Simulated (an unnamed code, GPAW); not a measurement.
# Bands by layer and vacuum level of the (001) face of WSi2 (12-atom slab)

Aim: the bands that angle-resolved photoemission would see on the (001) face of WSi2 (12-atom slab), and the vacuum level. Spin–orbit coupling is left out of the bands unless a step names it.

Calculated with the unnamed code and GPAW 26.7.0; DFT, PBE, plane-wave PAW, default files, scalar-relativistic.

## 1. The starting structure

The structure is tetragonal, space group I4/mmm (No. 139). Conventional cell: a = 3.214 Å, b = 3.214 Å, c = 7.830 Å, α = 90.00°, β = 90.00°, γ = 90.00°. Nearest to W lie 10 Si at 2.62 Å. Nearest to Si lie 5 Si at 2.59 to 2.63 Å and 5 W at 2.62 Å. Farther neighbours are not listed.

Coordinates:

```cif
data_structure
_symmetry_space_group_name_H-M 'P 1'
_symmetry_Int_Tables_number 1
_cell_length_a 4.5267
_cell_length_b 4.5267
_cell_length_c 4.5267
_cell_angle_alpha 138.415
_cell_angle_beta 138.415
_cell_angle_gamma 60.268
_cell_volume 40.44
loop_
_atom_site_label
_atom_site_type_symbol
_atom_site_fract_x
_atom_site_fract_y
_atom_site_fract_z
_atom_site_occupancy
W1 W 0.00000 0.00000 0.00000 1
Si2 Si 0.66530 0.66530 0.00000 1
Si3 Si 0.33470 0.33470 0.00000 1
```

## 2. The crystal that the slab is cut from

The crystal itself, as given and without relaxation, is the reference for what the surface changes.

Input file input.yaml:

```yaml
crystal:
  lattice:
    - [-1.6069, 1.6069, 3.91495]
    - [1.6069, -1.6069, 3.91495]
    - [1.6069, 1.6069, -3.91495]
  atoms:
    - { symbol: W, position: [0.0, 0.0, 0.0] }
    - { symbol: Si, position: [0.6653, 0.6653, 0.0] }
    - { symbol: Si, position: [0.3347, 0.3347, 0.0] }
kpoints:
  mp_grid: { grid: [10, 10, 10] }
scf:
  occupations: { method: fermi_dirac, width: 0.05 }
  n_extra_bands: 4
hamiltonian:
  xc: pbe
  pseudopotentials: { kind: paw }
output:
  forces: true
  stress: true
```

On the command line:

```
$ dft run input.yaml --threads 8 --pin off --max-ram 24576MiB --backend cpu --events-out ev --progress --plain --runs-dir out
```

Numbers of over 12 decimals in the logs are rounded to 6 here.

The log of the run:

```text
scf.n_extra_bands = 4 over 11 filled bands (N_el = 22.0): the run solves 15 bands
Engine: dft, aarch64-unknown-linux-gnu
Pseudopotentials: kind: paw
Pseudopotential: W, paw, valence charge 14, recommended cutoff 420 eV (normal), W.paw
Pseudopotential: Si, paw, valence charge 4, recommended cutoff 420 eV (normal), Si.paw
Functional definition: PBE
  parameter kappa = 0.804
  parameter beta = 0.066725
  exchange = pbe_x(kappa = kappa, mu = beta*pi^2/3)
  correlation = pbe_c(beta = beta)
Crystal: 3 atoms, lattice volume = 40.436 Å³
Basis set: ecut = 420 eV, 793 PW (Γ), exchange–correlation on 64×64×64 points (8 copies of the dense FFT grid, shifted against one another)
Bands: 15, of which v1, the nominal top of the filled ones, is band 11 counted from 1 (10 counted from 0)
Symmetry: 16 space group operations
Space group: I4/mmm (ITA 139), of the structure as read, at distance tolerance 3.4e-5 Å
k-points: 102 of 1000
Non-local potential: W, projectors of the file, l = 0: 3, l = 1: 2, l = 2: 2, l = 3: 1
Non-local potential: Si, projectors of the file, l = 0: 2, l = 1: 2, l = 2: 2
PAW form: soft (Blöchl's): semilocal exchange-correlation on the pseudo side does not see the compensation charge
PAW one-centre angular grid: W, 590 points (default); XC on 64 Gauss nodes
PAW one-centre angular grid: Si, 110 points (default); XC on 64 Gauss nodes
Initial density: superposition of atomic densities (neutral atoms: chi_scale 0, normalization atom), corrected by the library's trained network
Initial wavefunctions: pseudopotential atomic-orbital guess
Functional: x = pbe(κ = 0.804, μ = 0.219515), c = pbe(β = 0.066725)
SCF iter   1: F=—  HF=-11657.453007 eV  |F-HF|=—  |Δ(HF+E_count)|=         —  Δρ=3.33e-3  dr2=1.76e-3  ethr=1.77e-3  ⟨swp⟩=5.4  Hψ=8973  notcnv=0
preconditioner: auto → Kerker (q_TF=auto, 2.465 Å⁻¹)  [metal: Δε(μ)=0.014 eV  Ē_g=8.125 eV  σ=0.050 eV  W_gap=0.07  n_scr=10 (ndim 8)  ℏωp=21.8 eV  f_vac=0.000  D(μ)=0.44/eV (n_scr^D=0)]
SCF iter   2: F=—  HF=-11657.453359 eV  |F-HF|=—  |Δ(HF+E_count)|=   3.52e-4  Δρ=1.90e-3  dr2=6.80e-4  ethr=8.02e-6  ⟨swp⟩=1.1  Hψ=2390  notcnv=0
SCF iter   3: F=—  HF=-11657.453497 eV  |F-HF|=—  |Δ(HF+E_count)|=   1.38e-4  Δρ=2.14e-4  dr2=2.26e-5  ethr=3.09e-6  ⟨swp⟩=2.5  Hψ=2231  notcnv=0
SCF iter   4: F=—  HF=-11657.453502 eV  |F-HF|=—  |Δ(HF+E_count)|=   4.81e-6  Δρ=8.35e-5  dr2=1.79e-6  ethr=1.03e-7  ⟨swp⟩=2.5  Hψ=2156  notcnv=0
SCF iter   5: F=—  HF=-11657.453502 eV  |F-HF|=—  |Δ(HF+E_count)|=   1.22e-7  Δρ=1.31e-5  dr2=1.02e-7  ethr=8.14e-9  ⟨swp⟩=2.0  Hψ=2135  notcnv=0
SCF iter   6: F=-11657.453502 eV  HF=-11657.453502 eV  |F-HF|=1.40e-9  |Δ(HF+E_count)|=   1.17e-8  Δρ=2.57e-6  dr2=3.00e-9  ethr=4.55e-10  ⟨swp⟩=4.0  Hψ=4826  notcnv=0
SCF 1 converged in 6 iterations: F = -11657.453502 eV  dr2 = 3.00e-9
  greatest PAW one-centre occupation: 0.999 electrons in one spin orbital (limit 2), on the W atom at site 0 (counted from 0), in its partial waves of l = 0
SCF converged after 6 iterations
Free energy (F): -11657.453502 eV
Harris-Foulkes:  -11657.453502 eV  (|F-HF|=1.40e-9)
Internal energy: -11657.450184 eV  (E = F + TS)
E sigma→0 (E₀):  -11657.451843 eV
Entropy (-TS):   -0.003318 eV (-1.106 meV/atom)
Fermi energy:    16.747207 eV
--- Per-component energies (eV) ---
  E_band       = -80.160473
  E_kinetic    = 541.601919
  E_local      = -946.609952  (includes V_loc(G=0)·N_el)
  E_nonlocal   = 50.701084
  E_hartree    = 371.776463
  E_xc         = -382.068766
  E_vxc        = -338.778175  (∫ρ·V_xc dr)
  E_paw        = -9588.368240  (= ΣΔE_a)
  E_vpaw       = -130.629587  (= ΣTr[D̂ρ^β])
  E_aug_tail   = -0.000067  (compensation charges beyond the density's cutoff)
  E_ewald      = -1704.482625
  E_smearing   = -0.003318  (= −TS)
  E_closure    = -0.000000  (closes the sum)
  Σ components = -11657.453502   (vs F -11657.453502, Δ=0.00e0)
--- Forces (eV/Å), atoms counted from 1 ---
  atom   1  W      0.00000000     0.00000000     0.00000000
  atom   2  Si     0.00000000    -0.00000000     0.04323267
  atom   3  Si     0.00000000    -0.00000000    -0.04323267
  max |Σ_I F_I| component: 3.47e-17 eV/Å
--- Stress (GPa, compression-positive) ---
        3.194327       0.000000       0.000000
        0.000000       3.194327       0.000000
        0.000000       0.000000       3.510781
  P = ⅓ Tr σ = 3.2998 GPa (32.998 kbar)
```

Elapsed: 0.56 s, on 8 threads of Arm Neoverse V2, shared host; peak memory 0.4 GiB.

Numbers from this step:

| Item | Value |
| --- | --- |
| free energy | -11657.4535 eV |
| energy at zero smearing | -11657.4518 eV |
| smearing term TS | 0.003318 eV |
| Fermi energy | 16.75 eV |
| symmetry operations | 16 |
| pressure | 3.300 GPa |

At this lattice the functional leaves a pressure of 3.3 GPa, which widens the bands against the functional's own equilibrium.

The run ends at a pressure of 3.30 GPa, with forces up to 0.043 eV/Å.

## 3. Relaxing the atoms

System of this step: Si2W. The cell holds 12 atoms: 8 Si and 4 W. Its edges and angles: a = 3.214 Å, b = 3.214 Å, c = 30.333 Å, α = 90.0°, β = 90.0°, γ = 90.0°. It derives from Si2W. How the cell was made: stoichiometric; both faces alike. Regions: L1, 1 atom (1 Si); L2, 1 atom (1 W); L3, 1 atom (1 Si); mid, 2 atoms (2 Si); rest, 7 atoms (4 Si and 3 W). Vacuum lies along c.

The cut or typed positions aren't at rest, and spectra shift with geometry, so the relaxation comes first. 4 atoms are held to stand for the bulk.

Input file input.yaml:

```yaml
crystal:
  lattice:
    - [3.2138, 0.0, 0.0]
    - [0.0, 3.2138, 0.0]
    - [0.0, 0.0, 30.33341494]
  atoms:
    - { symbol: Si, position: [0.5, 0.5, 0.736264446] }
    - { symbol: W, position: [1.0, 1.0, 0.693595908] }
    - { symbol: Si, position: [0.5, 0.5, 0.65092737] }
    - { symbol: Si, position: [1.0, 1.0, 0.607200507] }
    - { symbol: W, position: [0.5, 0.5, 0.564531969] }
    - { symbol: Si, position: [1.0, 1.0, 0.521863431] }
    - { symbol: Si, position: [0.5, 0.5, 0.478136569] }
    - { symbol: W, position: [1.0, 1.0, 0.435468031] }
    - { symbol: Si, position: [0.5, 0.5, 0.392799493] }
    - { symbol: Si, position: [1.0, 1.0, 0.34907263] }
    - { symbol: W, position: [0.5, 0.5, 0.306404092] }
    - { symbol: Si, position: [1.0, 1.0, 0.263735554] }
kpoints:
  mp_grid: { grid: [10, 10, 1] }
scf:
  occupations: { method: fermi_dirac, width: 0.05 }
  n_extra_bands: 11
hamiltonian:
  xc: pbe
  pseudopotentials: { kind: paw }
output:
  forces: true
  write_potential: true
  volumetric_format: []
relax:
  f_tol: 0.03
  max_steps: 45
  constraints: [{ sites: [4, 5, 6, 7] }]
```

The log of the run:

```text
[...]
Crystal: 12 atoms, lattice volume = 313.299 Å³
Basis set: ecut = 420 eV, 6133 PW (Γ), exchange–correlation on 48×48×432 points (8 copies of the dense FFT grid, shifted against one another)
Bands: 55, of which v1, the nominal top of the filled ones, is band 44 counted from 1 (43 counted from 0)
Symmetry: 16 space group operations
[...]
k-points: 21 of 100
[...]
SCF iter   1: F=—  HF=-46626.585052 eV  |F-HF|=—  |Δ(HF+E_count)|=         —  Δρ=4.78e-3  dr2=1.67e-1  ethr=1.77e-3  ⟨swp⟩=10.5  Hψ=6537  notcnv=0  defer=17
[...]
SCF iter   6: F=-46626.573879 eV  HF=-46626.573880 eV  |F-HF|=5.49e-7  |Δ(HF+E_count)|=   3.15e-5  Δρ=3.67e-5  dr2=6.74e-6  ethr=2.56e-8  ⟨swp⟩=15.2  Hψ=13176  notcnv=0
SCF 1 converged in 6 iterations: F = -46626.573879 eV  dr2 = 6.74e-6
[...]
relax step   1: F+E_penalty+E_count = -46626.57387914 eV  Δ(F+E_penalty+E_count) = +0.000e0 eV  max|allowed force component| = 5.156e-1 eV/Å  Δτ_max = 0.0000 Å  (6 SCF iters, dr2 threshold 2.25e-5 eV, accepted)
[...]
iter 1 solved again at ethr=3.55e-5 eV; its pass at ethr=3.10e-3 eV (dr2=3.12e-2 eV) is discarded
[...]
SCF iter   5: F=-46626.599426 eV  HF=-46626.599424 eV  |F-HF|=1.23e-6  |Δ(HF+E_count)|=   7.63e-6  Δρ=3.49e-5  dr2=5.27e-6  ethr=1.89e-8  ⟨swp⟩=13.7  Hψ=12511  notcnv=0
SCF 2 converged in 5 iterations: F = -46626.599426 eV  dr2 = 5.27e-6
[...]
relax step   2: F+E_penalty+E_count = -46626.59942552 eV  Δ(F+E_penalty+E_count) = -2.555e-2 eV  max|allowed force component| = 9.278e-2 eV/Å  Δτ_max = 0.0378 Å  (5 SCF iters, dr2 threshold 1.66e-5 eV, accepted)
SCF iter   1: F=—  HF=-46626.600029 eV  |F-HF|=—  |Δ(HF+E_count)|=         —  Δρ=2.14e-4  dr2=3.94e-4  ethr=8.95e-6  ⟨swp⟩=2.0  Hψ=2146  notcnv=0  defer=52
[...]
SCF iter   6: F=-46626.600198 eV  HF=-46626.600198 eV  |F-HF|=4.22e-10  |Δ(HF+E_count)|=   3.96e-8  Δρ=1.26e-6  dr2=1.61e-8  ethr=1.14e-10  ⟨swp⟩=11.8  Hψ=9449  notcnv=0
SCF 3 converged in 6 iterations: F = -46626.600198 eV  dr2 = 1.61e-8
relax step   3: F+E_penalty+E_count = -46626.60019810 eV  Δ(F+E_penalty+E_count) = -7.726e-4 eV  max|allowed force component| = 1.597e-2 eV/Å  Δτ_max = 0.0059 Å  (6 SCF iters, accepted)
NSCF: frozen V_eff on 21 k-points
the band table was solved once a step of the walk had ended and its energy, with any forces and stress, was formed, with the checks that follow a solve (6974 applications of the Hamiltonian). They found nothing against the state; the energy, forces and stress were not computed again (output.eigenvalues in the input reference)
WARN: The output density's exchange-correlation potential varies sharply where the density is thin. Do not read a vacuum level from v_tot or v_xc, or from such a field of the output density. On a cell that repeats whose density bears no net charge and no dipole along the vacuum's axis use v_es (v_loc + v_h of the components); under efield.dipole_correction with no amplitude use v_es + v_field, which holds any externa [...]
SCF converged after 6 iterations
Free energy (F): -46626.600198 eV
[...]
Internal energy: -46626.566513 eV  (E = F + TS)
E sigma→0 (E₀):  -46626.583356 eV
Entropy (-TS):   -0.033685 eV (-2.807 meV/atom)
Fermi energy:    6.436933 eV
[...]
--- Forces (eV/Å), atoms counted from 1 ---
  atom   1  Si    -0.00000000     0.00000000    -0.00946321
  atom   2  W     -0.00000000     0.00000000     0.00815973
  atom   3  Si     0.00000000     0.00000000    -0.01596745
  atom   4  Si    -0.00000000     0.00000000     0.00994166
  atom   5  W     -0.00000000     0.00000000     0.23048062
  atom   6  Si    -0.00000000     0.00000000     0.04665934
  atom   7  Si     0.00000000     0.00000000    -0.04665934
  atom   8  W     -0.00000000     0.00000000    -0.23048062
  atom   9  Si     0.00000000     0.00000000    -0.00994166
  atom  10  Si    -0.00000000     0.00000000     0.01596745
  atom  11  W     -0.00000000     0.00000000    -0.00815973
  atom  12  Si     0.00000000     0.00000000     0.00946321
  max |Σ_I F_I| component: 3.12e-17 eV/Å
--- Band table (eV; the first three rows and the last of 21) ---
  k-point 0: bands = [... 40 lower, 6.7604, 6.7604, 7.1367, 7.2412, 7.2683, 7.2727, 7.3303, 7.3932, ... 7 higher]
  k-point 1: bands = [... 40 lower, 6.2326, 6.4917, 6.5863, 6.5953, 6.7220, 7.1289, 7.3012, 7.7948, ... 7 higher]
  k-point 2: bands = [... 40 lower, 5.4760, 5.7324, 6.0165, 6.2332, 6.7845, 6.9653, 7.2675, 7.9021, ... 7 higher]
  k-point 20: bands = [... 40 lower, 4.6302, 4.6302, 4.7372, 4.7372, 6.6841, 6.6841, 8.5784, 8.5784, ... 7 higher]
--- Relaxed structure (3 steps of the walk, 3 accepted, 0 SCFs on fresh bases) ---
  F+E_penalty+E_count = -46626.60019810 eV   max|allowed force component| = 1.597e-2 eV/Å
  atoms:
    - { symbol: Si, position: [0.5, 0.5, 0.735860] }
    - { symbol: W, position: [1.0, 1.0, 0.693462] }
    - { symbol: Si, position: [0.5, 0.5, 0.651481] }
    - { symbol: Si, position: [1.0, 1.0, 0.608396] }
    - { symbol: W, position: [0.5, 0.5, 0.564532] }
    - { symbol: Si, position: [1.0, 1.0, 0.521863] }
    - { symbol: Si, position: [0.5, 0.5, 0.478137] }
    - { symbol: W, position: [1.0, 1.0, 0.435468] }
    - { symbol: Si, position: [0.5, 0.5, 0.391604] }
    - { symbol: Si, position: [1.0, 1.0, 0.348519] }
    - { symbol: W, position: [0.5, 0.5, 0.306538] }
    - { symbol: Si, position: [1.0, 1.0, 0.264140] }
```

Wall time 9.3 s (8 threads); peak memory 1.2 GiB.

Step by step:

```
step  energy less that of the first step (eV)  largest force component (eV/Å)
   1                                   0.0000                          0.5156
   2                                  -0.0255                          0.0928
   3                                  -0.0263                          0.0160
```

Forces are held to the 16 operations that the run works with; a distortion that breaks them can't arise in this run.

The atoms that moved most (Å):

```
atom     dx     dy      dz  length
 Si4  0.000  0.000   0.036   0.036
 Si9  0.000  0.000  -0.036   0.036
 Si3  0.000  0.000   0.017   0.017
Si10  0.000  0.000  -0.017   0.017
Si12  0.000  0.000   0.012   0.012
 Si1  0.000  0.000  -0.012   0.012
```

This step gave:

- free energy: -46626.6002 eV
- energy at zero smearing: -46626.5834 eV
- smearing term TS: 0.03368 eV
- Fermi energy: 6.437 eV
- work function, upper face: 4.492 eV
- work function, lower face: 4.492 eV

The relaxation ends 2.2 meV an atom lower, with a largest force component of 0.016 eV/Å on the free atoms.

## 4. Layer-resolved bands, DOS and potential

The main run: bands along the zone's path, each state's share in the top and middle regions, the DOS and the planar potential.

Input file input.yaml:

```yaml
crystal:
  lattice:
    - [3.2138, 0.0, 0.0]
    - [0.0, 3.2138, 0.0]
    - [0.0, 0.0, 30.33341494]
  atoms:
    - { symbol: Si, position: [0.5, 0.5, 0.7358604115] }
    - { symbol: W, position: [1.0, 1.0, 0.6934618799] }
    - { symbol: Si, position: [0.5, 0.5, 0.6514808767] }
    - { symbol: Si, position: [1.0, 1.0, 0.6083963848] }
    - { symbol: W, position: [0.5, 0.5, 0.564531969] }
    - { symbol: Si, position: [1.0, 1.0, 0.521863431] }
    - { symbol: Si, position: [0.5, 0.5, 0.478136569] }
    - { symbol: W, position: [1.0, 1.0, 0.435468031] }
    - { symbol: Si, position: [0.5, 0.5, 0.3916036152] }
    - { symbol: Si, position: [1.0, 1.0, 0.3485191233] }
    - { symbol: W, position: [0.5, 0.5, 0.3065381201] }
    - { symbol: Si, position: [1.0, 1.0, 0.2641395885] }
kpoints:
  mp_grid: { grid: [12, 12, 1] }
scf:
  occupations: { method: fermi_dirac, width: 0.05 }
  n_extra_bands: 11
hamiltonian:
  xc: pbe
  pseudopotentials: { kind: paw }
output:
  forces: true
  write_potential: true
  volumetric_format: []
  dos:
    projected: true
    de: 0.05
    e_range: [-30, 12]
    method: { smearing: { sigma: 0.15, scheme: gaussian } }
  eigenstates:
    kpoints:
      - [0.5, 0.5, 0.0]
      - [0.46428571, 0.46428571, 0.0]
      - [0.42857143, 0.42857143, 0.0]
      - [0.39285714, 0.39285714, 0.0]
      - [0.35714286, 0.35714286, 0.0]
      - [0.32142857, 0.32142857, 0.0]
      # [... 26 more points ...]
      - [0.5, 0.4, 0.0]
      - [0.5, 0.45, 0.0]
    e_range: [-8.0, 4.0]
    unfold:
      supercell_matrix: [[1, 0, 0], [0, 1, 0], [0, 0, 1]]
      layers:
        axis: 3
        edges: [0.132272, 0.370061, 0.394077, 0.605923, 0.629938, 0.867727]
```

The log of the run:

```text
[...]
Crystal: 12 atoms, lattice volume = 313.299 Å³
Basis set: ecut = 420 eV, 6133 PW (Γ), exchange–correlation on 48×48×432 points (8 copies of the dense FFT grid, shifted against one another)
Bands: 55, of which v1, the nominal top of the filled ones, is band 44 counted from 1 (43 counted from 0)
Symmetry: 16 space group operations
[...]
k-points: 28 of 144
[...]
SCF iter   1: F=—  HF=-46626.616722 eV  |F-HF|=—  |Δ(HF+E_count)|=         —  Δρ=4.60e-3  dr2=1.78e-1  ethr=1.77e-3  ⟨swp⟩=10.2  Hψ=8584  notcnv=0  defer=21
[...]
SCF iter   8: F=-46626.602278 eV  HF=-46626.602278 eV  |F-HF|=1.00e-7  |Δ(HF+E_count)|=   8.64e-8  Δρ=2.71e-6  dr2=3.46e-8  ethr=1.14e-10  ⟨swp⟩=24.2  Hψ=15904  notcnv=0
SCF 1 converged in 8 iterations: F = -46626.602278 eV  dr2 = 3.46e-8
[...]
SCF converged after 8 iterations
Free energy (F): -46626.602278 eV
[...]
Internal energy: -46626.566601 eV  (E = F + TS)
E sigma→0 (E₀):  -46626.584440 eV
Entropy (-TS):   -0.035677 eV (-2.973 meV/atom)
Fermi energy:    6.413535 eV
[...]
--- Forces (eV/Å), atoms counted from 1 ---
  atom   1  Si    -0.00000000     0.00000000    -0.00983122
  atom   2  W      0.00000000     0.00000000     0.01955343
  atom   3  Si    -0.00000000     0.00000000    -0.00956157
  atom   4  Si     0.00000000     0.00000000    -0.04999366
  atom   5  W      0.00000000     0.00000000     0.24875148
  atom   6  Si     0.00000000     0.00000000     0.07727046
  atom   7  Si    -0.00000000     0.00000000    -0.07727046
  atom   8  W      0.00000000     0.00000000    -0.24875148
  atom   9  Si    -0.00000000     0.00000000     0.04999366
  atom  10  Si     0.00000000     0.00000000     0.00956157
  atom  11  W      0.00000000     0.00000000    -0.01955343
  atom  12  Si    -0.00000000     0.00000000     0.00983122
  max |Σ_I F_I| component: 8.67e-18 eV/Å
--- Band table (eV; the first three rows and the last of 28) ---
  k-point 0: bands = [... 40 lower, 6.7600, 6.7600, 7.1322, 7.2464, 7.2649, 7.2673, 7.3383, 7.4100, ... 7 higher]
  k-point 1: bands = [... 40 lower, 6.3464, 6.6402, 6.7275, 6.7442, 6.7734, 7.1419, 7.3000, 7.7703, ... 7 higher]
  k-point 2: bands = [... 40 lower, 5.7327, 5.9826, 6.1189, 6.2080, 6.7503, 7.0138, 7.2540, 7.9016, ... 7 higher]
  k-point 27: bands = [... 40 lower, 4.6285, 4.6285, 4.7469, 4.7469, 6.6820, 6.6820, 8.5791, 8.5791, ... 7 higher]
```

It took 12 s on 8 threads; peak memory 1.3 GiB; 86 s of CPU time.

This step gave:

```
free energy                                    : -46626.6023 eV
energy at zero smearing                        : -46626.5844 eV
smearing term TS                               : 0.03568 eV
Fermi energy                                   : 6.414 eV
zero of energy                                 : Fermi level
share of occupied states in no projected shell : 0.017 of the occupied states in the window
DOS at the Fermi level                         : 4.489 states/eV/cell
work function, upper face                      : 4.514 eV
work function, lower face                      : 4.514 eV
```

(Continued in part 2 of 3.)

[Logs are printed without paths, hosts, clocks, repeated set-up lines and the standing remarks that a program may print on its own settings, such as how far it seeks lower states.]

[Hosts, paths, dates, database ids (printed as entryN), source tags and the programs' standing remarks are cut or masked in the printed files.]

[Maps of the electrostatic potential energy from the unnamed code leave out the sawtooth potential of an applied field or a dipole correction, so their vacuum need not be flat; work functions include it.]
